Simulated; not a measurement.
# The self-interstitial Si_i (6-fold void) in SiC (P6_3mc) at charge 0, part 2 of 2

Wanted: the geometry of Si_i (6-fold void) at charge 0 in SiC (P6_3mc), and the states that it brings. We take a cell of 108 host atoms with 1 Si put in.

Plane-wave PAW DFT, r2SCAN; relaxation and single points of a defect supercell.

So far: The structure; Relaxation, r2SCAN.

### Step 3. Single point on the relaxed structure

Level of this step: plane-wave PAW DFT, r2SCAN; single point of a neutral defect supercell on the structure relaxed with r2SCAN; PAW set soft_1.

The relaxed structure is kept and the sampling changed to a 2×2×2 shifted mesh. This run also reports how far each state near the gap is spread.

The sampling is now a 2×2×2 shifted mesh.

File q0.point/input.yaml:

```yaml
crystal:
  checkpoint: "../q0.relax.run"
  host: checkpoint
basis:
  ecutwfc: 500
  xc_grid: 2
hamiltonian:
  xc: r2scan
  pseudopotentials: { kind: paw, paw: { folder: soft_1 } }
kpoints:
  mp_grid: { grid: [2, 2, 2], shift: [0.5, 0.5, 0.5] }
scf:
  occupations: { method: fermi_dirac, width: 0.01 }
  max_iter: 80
output:
  forces: true
  eigenvalues: true
  charged_corrections:
    epsilon: [7.09, 7.09, 7.35]
    static_epsilon: [10.43, 10.43, 10.95]
    defect_position: [0.111111, 0.222222, 0.437048]
  eigenstates: { localisation: true }
  populations: true
  band_densities: [{ bands: [v1, v1] }, { bands: [c1, c1] }]
  write_density: true
  write_potential: true
  volumetric_format: npy
checkpoint:
  read: "../q0.relax.run"
  write: "../q0.point.run"
  compress: false
  write_wavefunctions: false
  write_every: 100000
```

Command:

```bash
dft run input.yaml --threads 4 --pin off --max-ram 15073MiB --backend cpu --events-out ev --progress --plain --runs-dir out
```

Numbers of over 12 decimals in the logs are rounded to 6 here.

The log of the run:

```text
[...]
crystal.checkpoint: the structure is that of <dir>, a `relax` run, at its step 8: its result, under r2scan at a charge of 0 e; 109 atoms read, 0 with a starting moment; crystal.structure_sha256 for this input is
[...]
Crystal: 109 atoms, lattice volume = 1116.095 Å³
Basis set: ecut = 500 eV, 28399 PW (Γ), exchange–correlation on 144×144×240 points (8 copies of the dense FFT grid, shifted against one another)
Bands: 327, of which v1, the nominal top of the filled ones, is band 218 counted from 1 (217 counted from 0)
Symmetry: 1 space group operations
[...]
k-points: 4 of 8 (time reversal used)
[...]
SCF iter   7: F=-48760.738748 eV  HF=-48760.738748 eV  |F-HF|=1.53e-8  |Δ(HF+E_count)|=   1.27e-7  Δρ=1.46e-6  dr2=3.74e-8  dr2_τ=2.14e-9  ethr=2.29e-11  ⟨swp⟩=13.8  Hψ=9964  notcnv=0
SCF 1 converged in 7 iterations: F = -48760.738748 eV  dr2 = 3.74e-8
[...]
SCF converged after 7 iterations
Free energy (F): -48760.738748 eV
[...]
Internal energy: -48760.738696 eV  (E = F + TS)
E sigma→0 (E₀):  -48760.738722 eV
Entropy (-TS):   -0.000052 eV (-0.000 meV/atom)
Fermi energy:    12.196630 eV
[...]
--- Forces (eV/Å), atoms counted from 1 ---
  atom   1  Si     0.05687449    -0.02622796     0.05123128
  atom   2  Si    -0.40158428     0.27442889     0.27878317
  [... 2 atoms left out ...]
  atom   5  Si     0.13085998     0.01677529    -0.05395569
  [... 2 atoms left out ...]
  atom   8  C      0.17300198    -0.00756866     0.05561177
  [... 2 atoms left out ...]
  atom  11  C      0.00206365     0.00864942     0.07614873
  [... 5 atoms left out ...]
  atom  17  Si     0.07035767    -0.04012596    -0.07400073
  [... 2 atoms left out ...]
  atom  20  C      0.15259447    -0.09583251     0.07268770
  [... 2 atoms left out ...]
  atom  23  C      0.03100965     0.01870967    -0.08916149
  [... 29 atoms left out ...]
  atom  53  Si     0.02947706    -0.10252960    -0.05470374
  [... 2 atoms left out ...]
  atom  56  C      0.19290465    -0.01214618     0.04907260
  [... 26 atoms left out ...]
  atom  83  C      0.00850871     0.05510494    -0.11771452
  [... 25 atoms left out ...]
  atom 109  Si     0.09343965    -0.08057408    -0.25324713
  max |Σ_I F_I| component: 1.66e-2 eV/Å
--- Band table (eV) ---
[...]
[... further k-points left out ...]
--- Löwdin populations: 109 sites ---
  site symbol       q [e]
     0     Si      2.9320
     1     Si      2.9375
  [... 2 atoms left out ...]
     4     Si      2.9686
  [... 2 atoms left out ...]
     7      C      4.9296
  [... 2 atoms left out ...]
    10      C      4.9555
  [... 5 atoms left out ...]
    16     Si      2.9693
  [... 2 atoms left out ...]
    19      C      4.9210
  [... 2 atoms left out ...]
    22      C      4.9606
  [... 29 atoms left out ...]
    52     Si      2.9684
  [... 2 atoms left out ...]
    55      C      4.9317
  [... 26 atoms left out ...]
    82      C      4.9612
  [... 25 atoms left out ...]
   108     Si      3.2781
  spilling = 0.011325 (of n_electrons = 436.000000)
--- Band densities, each state counted as filled ---
  window                                       electrons  max residual (eV)  cut levels
  bands: [v1, v1]                               2.000000             3.3e-9           0
  bands: [c1, c1]                               2.000000             1.1e-4           0
```

It took 3.5 min on 4 threads of Arm Neoverse V2, shared host; peak memory 8.1 GiB.

Under r2SCAN at a 2×2×2 shifted mesh the largest force component on this structure is 0.47 eV/Å, so it isn't at rest in these settings.

States next to the filling edge at the first k-point, on the run's own zero (eigenstates.tsv). The participation number counts the atoms that a state is spread over, of 109; bands count from 0.

| spin | band | energy (eV) | occupation | participation | largest share on | share |
| --- | --- | --- | --- | --- | --- | --- |
| both | 212 | 9.028 | 2.00 | 70.4 | C67 | 0.03 |
| both | 213 | 9.065 | 2.00 | 70.0 | C33 | 0.03 |
| both | 214 | 9.174 | 2.00 | 64.0 | C103 | 0.03 |
| both | 215 | 9.288 | 2.00 | 71.9 | C103 | 0.02 |
| both | 216 | 10.716 | 2.00 | 13.6 | Si109 | 0.23 |
| both | 217 | 12.112 | 2.00 | 66.1 | Si2 | 0.04 |
| both | 218 | 12.353 | 0.00 | 71.3 | Si14 | 0.03 |
| both | 219 | 12.504 | 0.00 | 75.3 | Si5 | 0.03 |
| both | 220 | 12.687 | 0.00 | 83.0 | Si17 | 0.02 |
| both | 221 | 12.965 | 0.00 | 90.6 | Si14 | 0.03 |
| both | 222 | 13.315 | 0.00 | 85.4 | Si53 | 0.03 |

Under r2SCAN at the first k-point of a 2×2×2 shifted mesh, the highest filled state is spread over 66 of 109 atoms, and the lowest empty one, 0.24 eV above it, is spread over 71 of 109 atoms.

Löwdin populations of the atoms near the centre, and their excess over far atoms of the same element, which can also hold differences between inequivalent host sites (the log counts sites from 0):

```
 atom  distance from the centre (Å)  electrons  excess
Si109                          0.41      3.278   0.335
  C56                          2.00      4.932  -0.050
   C8                          2.02      4.930  -0.053
  C20                          2.05      4.921  -0.061
 Si53                          2.07      2.968   0.026
  Si5                          2.08      2.969   0.026
 Si17                          2.09      2.969   0.027
  C11                          2.44      4.956  -0.027
```

Smooth density of the highest filled band in the ac plane at fractional y = 0.222, through the centre, with atoms of Si and C within 0.45 Å of it.

Ten steps, logarithmic in the rise over the least value, from '_' (0.00 × 1e-2 Å⁻³) to '@' (1.89 × 1e-2 Å⁻³), each cell a mean:
```
++==....--========--::..--==******++==::__::--==++++
--::..____....::::::::::::--======--::..__..::------
....__________........::::..........______..........
::::..__..........::::....::--::::::::......::::....
::::..__....__....::......--------::::::....::::::::
::::::::..________..--==--::::::::::::----::....::::
::--==--::..______::++++++--........::--====::......
..::::::::::::::::..::--::......::::::::::::::......
..______..::--==--::........::::----::..__..::::--::
..________..::--::::..______..::::::..______........
--..______..::--::::..______::----::__________::--==
::..__......::----------::....::--::::........::----
++==::--++++==::::------======----::::::::::----====
##**++++****++==::::::::--==++**++==--::::::--++****
**####%%%%##**++============++****++--::--==++++++**
**%%@@@@@@##****##%%%%%%####**====++++**##%%%%##++==
**%%%%%%%%**==++%%@@@@@@@@%%##==--**##%%%%@@@@%%**==
**##%%%%##**====##%%@@@@@@%%**--::++##%%%%@@%%##==--
**##%%%%##++==--==##%%@@%%##==--====**##%%##**==::==
******++++**########****++----==++++++++++==++==++++
++++++--++####%%%%%%##==--======++****++--==******++
++++++====++********++++++==----==++++++============
--++******==----::==**####++--..::----++****++--::::
++++====**++++==--==++==++++++**++++--::==++++==++++
```
Columns run along a (9.2 Å), rows up along c (15.1 Å). Atoms in or near the plane, at fractional coordinates: Si at (0.11, 0.83), Si at (0.11, 0.16), C at (0.11, 0.71), C at (0.11, 0.04), Si at (0.45, 0.83), Si at (0.45, 0.17), C at (0.45, 0.71), C at (0.45, 0.04), Si at (0.78, 0.83), Si at (0.78, 0.16), C at (0.78, 0.71), C at (0.78, 0.04), Si at (0.11, 0.41).

Smooth density of the lowest empty band in the ac plane at fractional y = 0.222, through the centre, with atoms of Si and C within 0.45 Å of it.

Ten steps, logarithmic in the rise over the least value, from '0' (0.01 × 1e-2 Å⁻³) to '9' (1.31 × 1e-2 Å⁻³), each cell a mean:
```
31013567652111134432124554
22233455443332123344454443
34444321345554202345665322
34335543333444432333445433
54346665554356554443256554
44556666553456655444455555
33566554335566543246676433
77654345677763466667764467
87522567776524688775414788
76410345655302566654203678
65323454345433333444443467
55444565356666652466777643
78876554455666533567777655
67777877654443235555555555
56775677642222245533324677
47999766522444554356665676
68999875334555544577877644
68998742124555423578876434
47887524432343323467763343
65554345553235666544446777
87533223344346776664357788
64565310123445555434544566
14676301223554332246652233
34443356554443123456543343
```
Columns run along a (9.2 Å), rows up along c (15.1 Å). Atoms in or near the plane, at fractional coordinates: Si at (0.11, 0.83), Si at (0.11, 0.16), C at (0.11, 0.71), C at (0.11, 0.04), Si at (0.45, 0.83), Si at (0.45, 0.17), C at (0.45, 0.71), C at (0.45, 0.04), Si at (0.78, 0.83), Si at (0.78, 0.16), C at (0.78, 0.71), C at (0.78, 0.04), Si at (0.11, 0.41).

Valence density in the ac plane at fractional y = 0.222, through the centre, with atoms of Si and C within 0.45 Å of it. It is the smooth field of the valence electrons, not physical close to the nuclei.

Ten even steps from '_' (0.0 e/Å³) to '@' (1.6 e/Å³), each cell a mean:
```
....................................................
____________......____________......__________......
::........::::::::::........::::::::::........::::::
::::..__..::::::::::..____::::::::::::..__..::::::::
..............__................__..............____
..--++++==..______..--++++--..______::==**==::______
::**@@@@%%--......--##@@@@**::....::++@@@@@@++::....
--++##%%**--::..::--**%%%%++--....::==##%%##==::....
....................................................
____________......____________......__________......
..________..------..________..----::..______..::----
::..____....--==--..______..::====::..______..--==--
::::::::::::......__________........__________......
::::....::::....______________......____________....
--::....::------::..________..----::..______..::----
::........::------..______..::====::..______..::==--
..__________........________........__________......
____________......____________....____________......
............::::::..........::::::::..........::::::
::::..__..::::::::::..__..::::::::::::..__..::::::::
................................__..................
..--++++--..______..--++++--..______::==**==::______
::**@@@@##--......--##@@@@**::....::==%%@@%%==::....
--**%%%%##==::..::--**%%%%**--....::==##%%##==::....
```
Columns run along a (9.2 Å), rows up along c (15.1 Å). Atoms in or near the plane, at fractional coordinates: Si at (0.11, 0.83), Si at (0.11, 0.16), C at (0.11, 0.71), C at (0.11, 0.04), Si at (0.45, 0.83), Si at (0.45, 0.17), C at (0.45, 0.71), C at (0.45, 0.04), Si at (0.78, 0.83), Si at (0.78, 0.16), C at (0.78, 0.71), C at (0.78, 0.04), Si at (0.11, 0.41).

From the caveats of place-levels on the r2SCAN run of this state at a 2×2×2 shifted mesh, each cut to its opening words:

- charge 0: its alignment with the host at atomic sites is doubtful: the mean over the far sites moves by -0.1673 eV from their farther parts to their nearer, more than [...]
- charge 0: its sublattices stand up to 0.0578 Å off the host's, which by the two runs' forces adds about +0.05 eV to its energy against the host's, and moves the band [...]

### Step 4. Summary of results

* charge: 0
* total moment: none, the run has no spin polarisation
* energy gained in the first finished relaxation of this state as set up: 8.45 eV, from the start as set up
* largest displacement from the places given at the start: 0.41 Å
* neighbours of Si109: C 1.85, C 1.86, C 1.87, Si 2.31, Si 2.31, Si 2.32, Si 2.34, Si 2.35, Si 2.36 Å
* highest filled state at the first k-point: spread over 66 of 109 atoms
* lowest empty state at the first k-point: 0.24 eV above it, spread over 71 of 109 atoms

At charge 0 the cell relaxes by 8.45 eV from its start (a figure that depends in part on that start) in its first finished relaxation; after the last one (r2SCAN) atoms stand up to 0.41 Å from the places given at the start; at the first k-point the highest filled state is spread over 66 of 109 atoms and the lowest empty one lies 0.24 eV above it. place-levels (r2SCAN) holds charge 0 at 0 μB (lowest) and 2 μB (0.16 eV over the lowest), and puts (+1/0) at 2.32 eV above the valence top, with a gap of 2.37 eV. The energy fell by 8.452 eV from the randomly displaced start; against the sites as typed, Si109 ends farthest off, by 0.41 Å, once the mean shift is taken out. What this leaves open: r2SCAN makes the gap too small and tends to spread out bound carriers; force components of up to 0.47 eV/Å remain in a run at the final settings.

[Logs are printed without paths, hosts, clocks, repeated set-up lines and the standing remarks that a program may print on its own settings, such as how far it seeks lower states.]

[Hosts, paths, dates, database ids (printed as entryN), source tags and the programs' standing remarks are cut or masked in the printed files.]

[A defect's name tells the site on which it was built; relaxed atoms can leave that site.]

[For some hosts the program warned that the k-mesh of the response run may be too coarse for force constants and the static dielectric constant; such warnings are not shown here.]
